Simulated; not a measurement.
Consider CuCl (R3m).

It takes space group R3m (No. 160, trigonal). The conventional cell has a = 3.834 Å, b = 3.834 Å, c = 9.206 Å, α = 90.00°, β = 90.00°, γ = 120.00°. Nearest to Cu lie 4 Cl at 2.32 to 2.38 Å. Nearest to Cl lie 4 Cu at 2.32 to 2.38 Å. Farther neighbours and most contacts between anions are not listed.

```cif
data_structure
_symmetry_space_group_name_H-M 'P 1'
_symmetry_Int_Tables_number 1
_cell_length_a 3.7837
_cell_length_b 3.7837
_cell_length_c 3.7837
_cell_angle_alpha 60.886
_cell_angle_beta 60.886
_cell_angle_gamma 60.886
_cell_volume 39.07
loop_
_atom_site_label
_atom_site_type_symbol
_atom_site_fract_x
_atom_site_fract_y
_atom_site_fract_z
_atom_site_occupancy
Cu1 Cu 0.98729 0.98729 0.98729 1
Cl2 Cl 0.24571 0.24571 0.24571 1
```

The cell and positions are those that the Materials Project relaxed with its own functionals (PBE, PBE+U or r2SCAN), kept fixed. This is not the form that CuCl usually takes at ambient conditions. PAW set soft_2, made with PBE.

A constrained-RPA run (non-magnetic LDA; Cu d, bands v5 to v1, 6×6×6 mesh, medium accuracy) builds 5 functions on bands 1.9 eV wide, with 10.0 electrons in the window. The bare on-site interaction is 23.8 eV and the bare J 0.80 eV.

Question: Estimate U, U′ and J.

On the Cu d shell, U = 5.67 eV (24 % of the bare value), U′ = 4.40 eV, J = 0.65 eV.

The parent state is non-magnetic and the interaction static (zero frequency); U depends on the window and the orbitals, so it belongs to this model alone.

Measured cost: 8.1 min on 4 threads of Arm Neoverse V1, shared host (SCF and constrained RPA, LDA, CuCl, 2 atoms, k-mesh 12×12×12, cutoff 420 eV, screening k-mesh 6×6×6).

[Paths, hosts, dates, memory and timing lines, banners, echoed tables and standing remarks are left out of the program output.]

[Logs are printed without paths, hosts, clocks, repeated set-up lines and the standing remarks that a program may print on its own settings, such as how far it seeks lower states.]

[Runs of the session that timed out or met a known fault of the program may be left out.]

[Hosts, paths, dates, database ids (printed as entryN), source tags and the programs' standing remarks are cut or masked in the printed files.]
